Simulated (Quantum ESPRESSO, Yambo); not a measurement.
Related calculations, starting from CsI (Pm-3m).

```xyz
2
Lattice="4.5667 0.0000 0.0000 0.0000 4.5667 0.0000 0.0000 0.0000 4.5667" Properties=species:S:1:pos:R:3 pbc="T T T"
Cs    0.0000    0.0000    0.0000
I     2.2833    2.2833    2.2833
```

The cell and positions come from the Crystallography Open Database and are kept as given unless a step says otherwise. Spin-orbit coupling is left out unless a run names it.

G0W0 on PBE (4×4×4 mesh, Godby-Needs plasmon pole) with the bands raised and the other setting held. Program: Yambo 5.3.0.

```csv
run,1000 / bands,G0W0 gap (eV)
"414 bands, screening to 149.7 eV",2.415,5.777
"201 bands, screening to 149.7 eV",4.975,5.697
"117 bands, screening to 149.7 eV",8.547,5.587
"66 bands, screening to 149.7 eV",15.15,5.508
"40 bands, screening to 149.7 eV",25,5.516
```

**Question.** Fit the values against 1000 / bands by a straight line and predict the withheld run, 301 bands, screening to 149.7 eV (1000 / bands = 3.322). How good is the prediction?

Least squares: the means are x = 11.22 and y = 5.617 eV; Σ(x − x̄)(y − ȳ) = -3.651 and Σ(x − x̄)² = 329, so the slope is -0.0111.

G0W0: 5.741 −0.01110 x eV, with an r.m.s. residual of 0.054 eV. It predicts 5.705 eV; the run gave 5.751 eV, a miss of +0.046 eV, 17 % of the range of the series. The form is too simple for this series: the cheapest rung is not yet where the law holds.

With all rows in place the slope between neighbours lies between -0.03231 and +0.0007775, so the series is no line and its intercept is not to be trusted.

Bands and cutoff are coupled, so one setting never gives the basis limit.

Limits: not at the basis limit; no spin-orbit coupling.

Measured cost of this study's runs, whether or not they are used above (PBE, CsI, 2 atoms, k-mesh 4×4×4, cutoff 76 Ry), all on 8 MPI ranks of Arm Neoverse V1, shared host:

| program | run | bands | wall time |
| --- | --- | --- | --- |
| Quantum ESPRESSO's pw.x | SCF | – | 6.5 s |
| Quantum ESPRESSO's pw.x | states at fixed density | 414 | 2.3 min |

Each time is that of one step. Some steps read the files of earlier runs, which need not all be listed here.

[Paths, hosts, dates, memory and timing lines, banners, echoed tables and standing remarks are left out of the program output.]

[Logs are printed without paths, hosts, clocks, repeated set-up lines and the standing remarks that a program may print on its own settings, such as how far it seeks lower states.]

[Runs of the session that timed out or met a known fault of the program may be left out.]

[Hosts, paths, dates, database ids (printed as entryN), source tags and the programs' standing remarks are cut or masked in the printed files.]

[This study's Quantum ESPRESSO runs used version 7.5.]
